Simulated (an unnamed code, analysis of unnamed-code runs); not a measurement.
**The vacancy V_O (site 2) in Li3VO4 (Pmn2_1) at charge +1**

How does the lattice of Li3VO4 (Pmn2_1) respond to V_O (site 2) at charge +1, and which states lie at the filling edge? The model is a cell of 64 host atoms with 1 O taken out.

Main program and level: unnamed code; plane-wave PAW DFT, LDA; relaxation and single points of a defect supercell at fixed charge in a uniform background.

## (1) The starting structure

The cell holds 63 atoms: 24 Li, 8 V and 31 O. Cell: a = 9.480 Å, b = 9.480 Å, c = 9.480 Å, α = 98.5°, β = 111.6°, γ = 119.0°. It derives from Li3VO4 (space group Pmn2_1). Nearest the centre at fractional (0.373, 0.555, 0.318): V30 at 1.70 Å, Li5 at 1.92 Å, Li10 at 1.92 Å, Li20 at 1.94 Å, O62 at 2.76 Å, O45 at 2.81 Å, O50 at 2.81 Å, Li17 at 2.89 Å. The cell carries charge +1.

Known beforehand: the electronic dielectric constant, (3.25, 3.13, 3.33), and the static one, (6.65, 6.29, 7.70), from a response run on this crystal (DFPT, PBEsol) at that run's own cell.

The cell's shortest repeat is 9.5 Å.

Spin is on, and the cell's moment is fixed at 1 μB.

## (2) Relaxation, LDA

Each atom starts 0.08 Å or so off its site in a random direction: a symmetric start keeps its symmetry, and would miss off-centre moves and Jahn–Teller distortions. Forces are taken at the zone centre alone. The cell holds 1 electron fewer than the neutral one, with a uniform background that keeps it neutral on the whole. The electron count is odd, so at least one spin is unpaired; this run locks the moment at 1 μB.

The input, qp1_M1.relax_smeared/input.yaml:

```yaml
crystal:
  lattice:
    - [-6.18849639, 5.3281041, 4.81457782]
    - [6.18849639, -5.3281041, 4.81457782]
    - [6.18849639, 5.3281041, -4.81457782]
  atoms:
    - { symbol: Li, position: [0.33902081, 0.12914488, 0.45730093] }
    - { symbol: Li, position: [0.33902081, 0.62914488, 0.95730093] }
    - { symbol: Li, position: [0.83902081, 0.12914488, 0.95730093] }
    - { symbol: Li, position: [0.83902081, 0.62914488, 0.45730093] }
    - { symbol: Li, position: [0.42184395, 0.38171988, 0.29269907] }
    - { symbol: Li, position: [0.42184395, 0.88171988, 0.79269907] }
    - { symbol: Li, position: [0.92184395, 0.38171988, 0.79269907] }
    - { symbol: Li, position: [0.92184395, 0.88171988, 0.29269907] }
    - { symbol: Li, position: [0.42184395, 0.12914488, 0.04012407] }
    - { symbol: Li, position: [0.42184395, 0.62914488, 0.54012407] }
    - { symbol: Li, position: [0.92184395, 0.12914488, 0.54012407] }
    - { symbol: Li, position: [0.92184395, 0.62914488, 0.04012407] }
    - { symbol: Li, position: [0.33902081, 0.38171988, 0.70987593] }
    - { symbol: Li, position: [0.33902081, 0.88171988, 0.20987593] }
    - { symbol: Li, position: [0.83902081, 0.38171988, 0.20987593] }
    - { symbol: Li, position: [0.83902081, 0.88171988, 0.70987593] }
    - { symbol: Li, position: [0.09032445, 0.25564519, 0.33467926] }
    - { symbol: Li, position: [0.09032445, 0.75564519, 0.83467926] }
    - { symbol: Li, position: [0.59032445, 0.25564519, 0.83467926] }
    - { symbol: Li, position: [0.59032445, 0.75564519, 0.33467926] }
    - { symbol: Li, position: [0.17096593, 0.25564519, 0.91532074] }
    - { symbol: Li, position: [0.17096593, 0.75564519, 0.41532074] }
    - { symbol: Li, position: [0.67096593, 0.25564519, 0.41532074] }
    - { symbol: Li, position: [0.67096593, 0.75564519, 0.91532074] }
    - { symbol: V, position: [0.08521513, 0.00074878, 0.08446634] }
    - { symbol: V, position: [0.08521513, 0.50074878, 0.58446634] }
    - { symbol: V, position: [0.58521513, 0.00074878, 0.58446634] }
    - { symbol: V, position: [0.58521513, 0.50074878, 0.08446634] }
    - { symbol: V, position: [0.16628244, 0.00074878, 0.66553366] }
    - { symbol: V, position: [0.16628244, 0.50074878, 0.16553366] }
    - { symbol: V, position: [0.66628244, 0.00074878, 0.16553366] }
    - { symbol: V, position: [0.66628244, 0.50074878, 0.66553366] }
    - { symbol: O, position: [0.21600808, 0.16916639, 0.27390819] }
    - { symbol: O, position: [0.21600808, 0.66916639, 0.77390819] }
    - { symbol: O, position: [0.71600808, 0.16916639, 0.77390819] }
    - { symbol: O, position: [0.71600808, 0.66916639, 0.27390819] }
    - { symbol: O, position: [0.40996994, 0.32435988, 0.08561006] }
    - { symbol: O, position: [0.40996994, 0.82435988, 0.58561006] }
    - { symbol: O, position: [0.90996994, 0.32435988, 0.58561006] }
    - { symbol: O, position: [0.90996994, 0.82435988, 0.08561006] }
    - { symbol: O, position: [0.21600808, 0.44209989, 0.54684169] }
    - { symbol: O, position: [0.21600808, 0.94209989, 0.04684169] }
    - { symbol: O, position: [0.71600808, 0.44209989, 0.04684169] }
    - { symbol: O, position: [0.71600808, 0.94209989, 0.54684169] }
    - { symbol: O, position: [0.1452582, 0.44209989, 0.97609181] }
    - { symbol: O, position: [0.1452582, 0.94209989, 0.47609181] }
    - { symbol: O, position: [0.6452582, 0.44209989, 0.47609181] }
    - { symbol: O, position: [0.6452582, 0.94209989, 0.97609181] }
    - { symbol: O, position: [0.1452582, 0.16916639, 0.70315831] }
    - { symbol: O, position: [0.1452582, 0.66916639, 0.20315831] }
    - { symbol: O, position: [0.6452582, 0.16916639, 0.20315831] }
    - { symbol: O, position: [0.6452582, 0.66916639, 0.70315831] }
    - { symbol: O, position: [0.37265741, 0.05501311, 0.81764429] }
    - { symbol: O, position: [0.37265741, 0.55501311, 0.31764429] }
    - { symbol: O, position: [0.87265741, 0.05501311, 0.31764429] }
    - { symbol: O, position: [0.87265741, 0.55501311, 0.81764429] }
    - { symbol: O, position: [0.48736882, 0.05501311, 0.43235571] }
    - { symbol: O, position: [0.48736882, 0.55501311, 0.93235571] }
    - { symbol: O, position: [0.98736882, 0.05501311, 0.93235571] }
    - { symbol: O, position: [0.98736882, 0.55501311, 0.43235571] }
    - { symbol: O, position: [0.48874982, 0.32435988, 0.66438994] }
    - { symbol: O, position: [0.48874982, 0.82435988, 0.16438994] }
    - { symbol: O, position: [0.98874982, 0.32435988, 0.16438994] }
    - { symbol: O, position: [0.98874982, 0.82435988, 0.66438994] }
  supercell: [1, 1, 1]
  defects: [{ vacancy: 53 }]
total_charge: 1
basis:
  ecutwfc: 420
  xc_grid: 2
hamiltonian:
  xc: lda
kpoints:
  mp_grid: { grid: [1, 1, 1] }
magnetization:
  spin_polarized: true
  initial_magnetization: 1
  spin_locking: { lock_magnetization: hard }
scf:
  occupations: { method: fermi_dirac, width: 0.01 }
  max_iter: 100
output:
  forces: true
  charged_corrections: { epsilon: [3.25, 3.13, 3.33], static_epsilon: [6.65, 6.29, 7.7] }
relax:
  f_tol: 0.01
  max_steps: 80
  random_displacement: { amplitude: 0.08, seed: 7 }
checkpoint:
  write: "../qp1_M1.relax_smeared.run"
  compress: false
  write_wavefunctions: true
  write_every: 100000
```

Launch:

```bash
$ dft run input.yaml --threads 4 --pin off --max-ram 7536MiB --backend cpu --events-out ev --progress --plain --runs-dir out
```

Numbers of over 12 decimals in the logs are rounded to 6 here.

Log:

```text
[... repeated set-up lines and file paths are left out, and long positions are rounded to six places ...]
Engine: dft, aarch64-unknown-linux-gnu
Pseudopotentials: kind: paw
Pseudopotential: Li, paw, valence charge 3, recommended cutoff 420 eV (normal), Li.paw
Pseudopotential: V, paw, valence charge 13, recommended cutoff 420 eV (normal), V.paw
Pseudopotential: O, paw, valence charge 6, recommended cutoff 420 eV (normal), O.paw
Functional definition: SPW92
  exchange = slater_x
  correlation = pw_c
Crystal: 63 atoms, lattice volume = 635.003 Å³
Basis set: ecut = 420 eV, 12421 PW (Γ), exchange–correlation on 128×128×128 points (8 copies of the dense FFT grid, shifted against one another)
Bands: 244, of which v1, the nominal top of the filled ones, is band 181 counted from 1 (180 counted from 0)
Symmetry: 1 space group operations
k-points: 1
Non-local potential: Li, projectors of the file, l = 0: 3, l = 1: 2, l = 2: 1
Non-local potential: V, projectors of the file, l = 0: 3, l = 1: 2, l = 2: 3, l = 3: 1
Non-local potential: O, projectors of the file, l = 0: 2, l = 1: 2, l = 2: 1
PAW form: soft (Blöchl's): semilocal exchange-correlation on the pseudo side does not see the compensation charge
PAW frozen core: V, regenerated for the run's functional, and the local potential with it (the file was generated under x = pbe(κ = 0.804, μ = 0.219515), c = pbe(β = 0.066725))
PAW frozen core: O, regenerated for the run's functional, and the local potential with it (the file was generated under x = pbe(κ = 0.804, μ = 0.219515), c = pbe(β = 0.066725))
PAW one-centre angular grid: Li, 110 points (default); XC on 64 Gauss nodes
PAW one-centre angular grid: V, 590 points (default); XC on 64 Gauss nodes
PAW one-centre angular grid: O, 110 points (default); XC on 64 Gauss nodes
Initial density: superposition of atomic densities (chi_scale 0.1, normalization cell, long waves kept (reshape's long-wave potential 0.27 eV rms))
Starting moments: Σ|m| = 1 μB on 63 of 63 sites
Initial wavefunctions: pseudopotential atomic-orbital guess
Functional: x = slater, c = lda
SCF iter   1: F=—  HF=-44925.186822 eV  |F-HF|=—  |Δ(HF+E_count)|=         —  Δρ=3.58e-2 (↑3.58e-2 ↓3.47e-2)  dr2=3.42e1  dr2_m=1.08e-1  M=1.000 μB ∫|m|=1.027 μB  β_m=0.30  ethr=3.10e-3  ⟨swp⟩=5.0  Hψ=1584  notcnv=0  defer=36
preconditioner: auto → Resta (q_TF=auto, 2.483 Å⁻¹)  ε∞=5.1  [insulator: Δε(μ)=0.209 eV  Ē_g=11.528 eV  σ=0.010 eV  W_gap=1.00  n_scr=162 (ndim 8)  ℏωp=23.3 eV  f_vac=0.000  D(μ)=0.01/eV (n_scr^D=0)  ε∞_Penn≈5.1]
spin=Collinear: Resta preconditioning applied to the charge; magnetization (m = ρ↑ − ρ↓) channel mixes plain (no charge-response kernel on spin).
SCF iter   2: F=—  HF=-44963.409302 eV  |F-HF|=—  |Δ(HF+E_count)|=    3.82e1  Δρ=2.13e-2 (↑2.13e-2 ↓2.08e-2)  dr2=1.26e1  dr2_m=8.11e-2  M=1.000 μB ∫|m|=1.027 μB  β_m=0.49  ethr=3.10e-3  ⟨swp⟩=2.0  Hψ=870  notcnv=0  defer=116
SCF iter   3: F=—  HF=-45005.451491 eV  |F-HF|=—  |Δ(HF+E_count)|=    4.20e1  Δρ=9.02e-3 (↑9.02e-3 ↓9.00e-3)  dr2=2.27e0  dr2_m=2.76e-2  M=1.000 μB ∫|m|=1.029 μB  β_m=0.68  ethr=3.10e-3  ⟨swp⟩=2.5  Hψ=809  notcnv=0  defer=117
SCF iter   4: F=—  HF=-45009.622105 eV  |F-HF|=—  |Δ(HF+E_count)|=    4.17e0  Δρ=3.53e-3 (↑2.98e-3 ↓3.53e-3)  dr2=3.47e-1  dr2_m=2.91e-3  M=1.000 μB ∫|m|=1.070 μB  β_m=0.83  ethr=6.28e-4  ⟨swp⟩=2.0  Hψ=685  notcnv=0  defer=117
SCF iter   5: F=—  HF=-45009.676291 eV  |F-HF|=—  |Δ(HF+E_count)|=   5.42e-2  Δρ=1.57e-3 (↑1.57e-3 ↓9.53e-4)  dr2=3.69e-2  dr2_m=8.48e-4  M=1.000 μB ∫|m|=1.117 μB  β_m=0.76  ethr=9.61e-5  ⟨swp⟩=3.0  Hψ=946  notcnv=0  defer=114
SCF iter   6: F=—  HF=-45009.681527 eV  |F-HF|=—  |Δ(HF+E_count)|=         —  Δρ=7.31e-4 (↑7.31e-4 ↓6.60e-4)  dr2=1.28e-2  dr2_m=2.74e-4  M=1.000 μB ∫|m|=1.145 μB  β_m=0.76  ethr=1.02e-5  ⟨swp⟩=3.0  Hψ=867  notcnv=0  defer=114
Mixer restart at iter 6: flushing history
SCF iter   7: F=—  HF=-45009.686788 eV  |F-HF|=—  |Δ(HF+E_count)|=   5.26e-3  Δρ=2.90e-4 (↑2.90e-4 ↓2.87e-4)  dr2=1.29e-3  dr2_m=4.17e-5  M=1.000 μB ∫|m|=1.150 μB  β_m=0.74  ethr=3.55e-6  ⟨swp⟩=2.0  Hψ=793  notcnv=0  defer=114
SCF iter   8: F=—  HF=-45009.686431 eV  |F-HF|=—  |Δ(HF+E_count)|=   3.56e-4  Δρ=1.10e-4 (↑1.09e-4 ↓1.10e-4)  dr2=4.20e-4  dr2_m=8.35e-6  M=1.000 μB ∫|m|=1.151 μB  β_m=0.81  ethr=3.58e-7  ⟨swp⟩=2.0  Hψ=860  notcnv=0  defer=114
SCF iter   9: F=—  HF=-45009.686445 eV  |F-HF|=—  |Δ(HF+E_count)|=   1.34e-5  Δρ=4.07e-5 (↑3.72e-5 ↓4.07e-5)  dr2=5.57e-5  dr2_m=6.24e-7  M=1.000 μB ∫|m|=1.152 μB  β_m=0.90  ethr=1.16e-7  ⟨swp⟩=2.5  Hψ=736  notcnv=0  defer=114
SCF iter  10: F=—  HF=-45009.686445 eV  |F-HF|=—  |Δ(HF+E_count)|=   2.45e-7  Δρ=1.62e-5 (↑1.62e-5 ↓1.57e-5)  dr2=9.68e-6  dr2_m=5.64e-8  M=1.000 μB ∫|m|=1.152 μB  β_m=0.90  ethr=1.54e-8  ⟨swp⟩=2.0  Hψ=621  notcnv=0  defer=114
SCF iter  11: F=—  HF=-45009.686444 eV  |F-HF|=—  |Δ(HF+E_count)|=   7.89e-7  Δρ=1.43e-5 (↑1.43e-5 ↓1.40e-5)  dr2=6.30e-6  dr2_m=3.93e-9  M=1.000 μB ∫|m|=1.152 μB  β_m=0.82  ethr=2.68e-9  ⟨swp⟩=2.0  Hψ=847  notcnv=0  defer=114
SCF iter  12: F=—  HF=-45009.686444 eV  |F-HF|=—  |Δ(HF+E_count)|=   8.82e-8  Δρ=2.02e-6 (↑2.02e-6 ↓1.81e-6)  dr2=1.10e-7  dr2_m=5.30e-9  M=1.000 μB ∫|m|=1.152 μB  β_m=0.91  ethr=1.74e-9  ⟨swp⟩=2.0  Hψ=731  notcnv=0  defer=114
SCF iter  13: F=-45009.686444 eV  HF=-45009.686444 eV  |F-HF|=1.28e-7  |Δ(HF+E_count)|=   1.34e-8  Δρ=2.28e-6 (↑2.28e-6 ↓2.26e-6)  dr2=1.36e-7  dr2_m=1.43e-10  M=1.000 μB ∫|m|=1.152 μB  ethr=3.04e-11  ⟨swp⟩=1.0  Hψ=1339  notcnv=0
SCF 1 converged in 13 iterations: F = -45009.686444 eV  dr2 = 1.36e-7
  greatest PAW one-centre occupation: 1.000 electrons in one spin orbital (limit 2), on the Li atom at site 12 (counted from 0), in its partial waves of l = 0
relax step   1: F+E_penalty+E_count = -45009.68644414 eV  Δ(F+E_penalty+E_count) = +0.000e0 eV  max|allowed force component| = 6.507e0 eV/Å  Δτ_max = 0.0000 Å  (13 SCF iters, dr2 threshold 2.50e-6 eV, accepted)
[... the SCF cycles and remarks between the steps are left out from here to the last step ...]
relax step   2: F+E_penalty+E_count = -45012.49620285 eV  Δ(F+E_penalty+E_count) = -2.810e0 eV  max|allowed force component| = 2.829e0 eV/Å  Δτ_max = 0.1931 Å  (7 SCF iters, dr2 threshold 1.00e-4 eV, accepted)
relax step   3: F+E_penalty+E_count = -45013.51973460 eV  Δ(F+E_penalty+E_count) = -1.024e0 eV  max|allowed force component| = 8.002e-1 eV/Å  Δτ_max = 0.2000 Å  (7 SCF iters, dr2 threshold 1.00e-4 eV, accepted)
relax step   4: F+E_penalty+E_count = -45013.64119959 eV  Δ(F+E_penalty+E_count) = -1.215e-1 eV  max|allowed force component| = 1.238e-1 eV/Å  Δτ_max = 0.0827 Å  (7 SCF iters, dr2 threshold 5.12e-5 eV, accepted)
relax step   5: F+E_penalty+E_count = -45013.65366072 eV  Δ(F+E_penalty+E_count) = -1.246e-2 eV  max|allowed force component| = 7.601e-2 eV/Å  Δτ_max = 0.0493 Å  (7 SCF iters, dr2 threshold 9.58e-7 eV, accepted)
relax step   6: F+E_penalty+E_count = -45013.66218444 eV  Δ(F+E_penalty+E_count) = -8.524e-3 eV  max|allowed force component| = 2.587e-2 eV/Å  Δτ_max = 0.1142 Å  (8 SCF iters, dr2 threshold 3.61e-7 eV, accepted)
SCF iter   1: F=—  HF=-45013.661660 eV  |F-HF|=—  |Δ(HF+E_count)|=         —  Δρ=2.74e-4 (↑2.74e-4 ↓1.91e-4)  dr2=6.65e-4  dr2_m=7.43e-5  M=1.000 μB ∫|m|=1.177 μB  β_m=0.65  ethr=1.39e-6  ⟨swp⟩=4.0  Hψ=1147  notcnv=0  defer=118
SCF iter   2: F=—  HF=-45013.662645 eV  |F-HF|=—  |Δ(HF+E_count)|=   9.85e-4  Δρ=9.46e-5 (↑9.46e-5 ↓7.75e-5)  dr2=9.33e-5  dr2_m=1.03e-5  M=1.000 μB ∫|m|=1.177 μB  β_m=0.58  ethr=1.84e-7  ⟨swp⟩=2.0  Hψ=841  notcnv=0  defer=118
SCF iter   3: F=—  HF=-45013.662644 eV  |F-HF|=—  |Δ(HF+E_count)|=   5.46e-7  Δρ=2.70e-5 (↑2.70e-5 ↓2.53e-5)  dr2=1.42e-5  dr2_m=7.13e-7  M=1.000 μB ∫|m|=1.177 μB  β_m=0.68  ethr=2.58e-8  ⟨swp⟩=2.0  Hψ=773  notcnv=0  defer=118
SCF iter   4: F=—  HF=-45013.662645 eV  |F-HF|=—  |Δ(HF+E_count)|=   5.95e-7  Δρ=6.94e-6 (↑6.94e-6 ↓6.53e-6)  dr2=1.77e-6  dr2_m=1.21e-8  M=1.000 μB ∫|m|=1.177 μB  β_m=0.84  ethr=3.93e-9  ⟨swp⟩=2.0  Hψ=804  notcnv=0  defer=118
SCF iter   5: F=—  HF=-45013.662645 eV  |F-HF|=—  |Δ(HF+E_count)|=   3.86e-7  Δρ=2.47e-6 (↑2.47e-6 ↓2.34e-6)  dr2=1.90e-7  dr2_m=5.84e-10  M=1.000 μB ∫|m|=1.177 μB  β_m=0.90  ethr=4.91e-10  ⟨swp⟩=2.0  Hψ=829  notcnv=0  defer=118
SCF iter   6: F=—  HF=-45013.662645 eV  |F-HF|=—  |Δ(HF+E_count)|=   7.65e-9  Δρ=8.95e-7 (↑8.95e-7 ↓8.36e-7)  dr2=2.19e-8  dr2_m=5.31e-11  M=1.000 μB ∫|m|=1.177 μB  β_m=0.95  ethr=5.27e-11  ⟨swp⟩=2.0  Hψ=848  notcnv=0  defer=118
SCF iter   7: F=-45013.662645 eV  HF=-45013.662645 eV  |F-HF|=2.56e-8  |Δ(HF+E_count)|=   1.68e-8  Δρ=8.74e-7 (↑8.74e-7 ↓8.66e-7)  dr2=2.94e-8  dr2_m=4.66e-12  M=1.000 μB ∫|m|=1.177 μB  ethr=6.06e-12  ⟨swp⟩=1.0  Hψ=1344  notcnv=0
SCF 7 converged in 7 iterations: F = -45013.662645 eV  dr2 = 2.94e-8
relax step   7: F+E_penalty+E_count = -45013.66264500 eV  Δ(F+E_penalty+E_count) = -4.606e-4 eV  max|allowed force component| = 5.219e-3 eV/Å  Δτ_max = 0.0073 Å  (7 SCF iters, accepted)
NSCF: frozen V_eff on 1 k-points
the band table was solved once a step of the walk had ended and its energy, with any forces and stress, was formed, with the checks that follow a solve (1911 applications of the Hamiltonian). They found nothing against the state; [...]
SCF converged after 7 iterations
Stability checked in part: among states of this total moment the steps that led to this state did not find it unstable. No probe was made; neither looks for a lower state of another moment (fixed_total_moment; see scf.lower_state_search)
Magnetization: 1.0000 μB (181.0000 up, 180.0000 down)
Absolute magnetization: 1.1777 μB (∫|ρ↑−ρ↓|, with the PAW one-centre terms)
Spin contamination: 0.0051 ħ² per cell (⟨S²⟩ above its minimum at these occupations)
Per-site moments (μB) at R_I (Å): [(5.0306907962050816e-5, 0.785067), (-7.937236785218763e-5, 0.784274), (-9.405540222336768e-5, 0.784700), [... 60 left out ...]
Free energy (F): -45013.662645 eV
Harris-Foulkes:  -45013.662645 eV  (|F-HF|=2.56e-8)
Internal energy: -45013.662645 eV  (E = F + TS)
E sigma→0 (E₀):  -45013.662645 eV
Fermi energy:    5.635283 (↑ 5.881037, ↓ 4.650378) eV
--- Per-component energies (eV) ---
  E_band       = -4821.850796
  E_kinetic    = 8654.202809
  E_local      = -28529.374693  (includes V_loc(G=0)·N_el)
  E_nonlocal   = 395.345587
  E_hartree    = 11092.057233
  E_xc         = -3543.592794
  E_vxc        = -4550.305556  (∫ρ·V_xc dr)
  E_paw        = -13481.651134  (= ΣΔE_a)
  E_vpaw       = -2975.908600  (= ΣTr[D̂ρ^β])
  E_aug_tail   = 0.079217  (compensation charges beyond the density's cutoff)
  E_ewald      = -19606.502633
  E_core_change = 5.773764  (= ΣΔE_core)
  E_smearing   = -0.000000  (= −TS)
  E_closure    = 0.000000  (closes the sum)
  E_deformation_potential = 15.701726  (in the stress; not in F)
  Σ components = -45013.662645   (vs F -45013.662645, Δ=0.00e0)
--- Forces (eV/Å), atoms counted from 1 ---
  atom   1  Li     0.00039572    -0.00035478     0.00046017
  atom   2  Li    -0.00002022     0.00101598     0.00077610
  [... 2 atoms left out ...]
  atom   5  Li     0.00043248    -0.00086991    -0.00019743
  [... 4 atoms left out ...]
  atom  10  Li    -0.00016978    -0.00054752    -0.00062906
  [... 6 atoms left out ...]
  atom  17  Li    -0.00007310    -0.00019145     0.00521851
  [... 2 atoms left out ...]
  atom  20  Li     0.00003462     0.00292867     0.00138288
  [... 9 atoms left out ...]
  atom  30  V     -0.00060151     0.00182861    -0.00364254
  [... 2 atoms left out ...]
  atom  33  O     -0.00013516    -0.00059981    -0.00198998
  [... 11 atoms left out ...]
  atom  45  O     -0.00028164    -0.00179230     0.00134671
  [... 4 atoms left out ...]
  atom  50  O      0.00054502    -0.00197148     0.00152217
  [... 10 atoms left out ...]
  atom  61  O      0.00006792    -0.00114784    -0.00275536
  atom  62  O      0.00001149     0.00173356     0.00496146
  [... 1 atom left out ...]
  max |Σ_I F_I| component: 9.85e-6 eV/Å
--- Charged-cell corrections in eV (Makov–Payne, q = +1.000 e, ε = [6.650, 6.290, 7.700]) ---
  F (periodic)     = -45013.662645  (uncorrected; the corrections below are reported, never added to it)
  E_corr1          = +0.351891  (monopole, q²α_M/2ε̄L, of the cell on which ε is isotropic)
  F Makov-Payne    = -45013.310754  (F + E_corr1; no measured alignment; for a localised charge, not one spread in a band: unchecked)
  no potential alignment in this run, which stands beside a crystal: run the host's input off dft write-host-input, and read the two finished runs by dft place-levels (neither reads a slab, a wire or a sheet, whose cell leaves a vacuum)
--- Band table (eV) ---
  k-point 0 ↑: bands = ["-59.4754", "-59.2903", "-59.2193", "-59.2191", [... 236 left out ...] "13.6532", "13.9146", "14.0581", "14.1493"]
  k-point 0 ↓: bands = ["-59.2866", "-59.2179", "-59.2176", "-59.1942", [... 236 left out ...] "13.6992", "13.9382", "14.1547", "14.1619"]
--- Relaxed structure (7 steps of the walk, 7 accepted, 0 SCFs on fresh bases) ---
  F+E_penalty+E_count = -45013.66264500 eV   max|allowed force component| = 5.219e-3 eV/Å
  atoms:
    - { symbol: Li, position: [0.337285, 0.128651, 0.458510] }
    - { symbol: Li, position: [0.337690, 0.629666, 0.952499] }
    [... 2 atoms left out ...]
    - { symbol: Li, position: [0.426520, 0.352796, 0.288557] }
    [... 4 atoms left out ...]
    - { symbol: Li, position: [0.426535, 0.639078, 0.574773] }
    [... 6 atoms left out ...]
    - { symbol: Li, position: [0.081448, 0.245268, 0.337284] }
    [... 2 atoms left out ...]
    - { symbol: Li, position: [0.650566, 0.812733, 0.338923] }
    [... 9 atoms left out ...]
    - { symbol: V, position: [0.144927, 0.497059, 0.148979] }
    [... 2 atoms left out ...]
    - { symbol: O, position: [0.212913, 0.170362, 0.274374] }
    [... 11 atoms left out ...]
    - { symbol: O, position: [0.144203, 0.441899, 0.971814] }
    [... 4 atoms left out ...]
    - { symbol: O, position: [0.144208, 0.673502, 0.203414] }
    [... 10 atoms left out ...]
    - { symbol: O, position: [0.480763, 0.821487, 0.160370] }
    - { symbol: O, position: [0.990194, 0.324139, 0.167164] }
    [... 1 atom left out ...]
```

The job ended after 66 s (4 threads of Arm Neoverse V1, shared host; peak memory 1.2 GiB).

The steps of the relaxation:

```csv
step,energy less that of the first step (eV),largest force component (eV/Å)
1,0.0000,6.5069
2,-2.8098,2.8286
3,-3.8333,0.8002
4,-3.9548,0.1238
5,-3.9672,0.0760
6,-3.9757,0.0259
7,-3.9762,0.0052
```

The atoms that moved most (Å, from the sites as typed, ahead of the random displacement, the mean shift of all atoms taken out):

```csv
atom,dx,dy,dz,length
Li20,0.000,0.049,0.546,0.549
Li5,-0.240,0.167,-0.095,0.308
Li10,0.240,0.167,-0.094,0.307
V30,0.000,-0.172,-0.039,0.177
O54,0.000,0.000,-0.133,0.133
Li17,0.000,0.032,-0.103,0.108
Li8,-0.046,0.030,0.020,0.058
Li11,0.046,0.030,0.020,0.058
```

The largest force component ends at 0.0052 eV/Å, within the tolerance of 0.01 eV/Å. The energy fell by 3.98 eV, counted from the randomly displaced start.

Neighbours of the ideal centre at the end:

```csv
atom,distance (Å)
V30,1.889
Li5,2.215
Li10,2.226
Li20,2.486
O62,2.749
O45,2.841
O50,2.848
Li17,2.995
```

(Part 1 of 2 ends here.)

[Logs are printed without paths, hosts, clocks, repeated set-up lines and the standing remarks that a program may print on its own settings, such as how far it seeks lower states.]

[Hosts, paths, dates, database ids (printed as entryN), source tags and the programs' standing remarks are cut or masked in the printed files.]

[A defect's name tells the site on which it was built; relaxed atoms can leave that site.]

[For some hosts the program warned that the k-mesh of the response run may be too coarse for force constants and the static dielectric constant; such warnings are not shown here.]
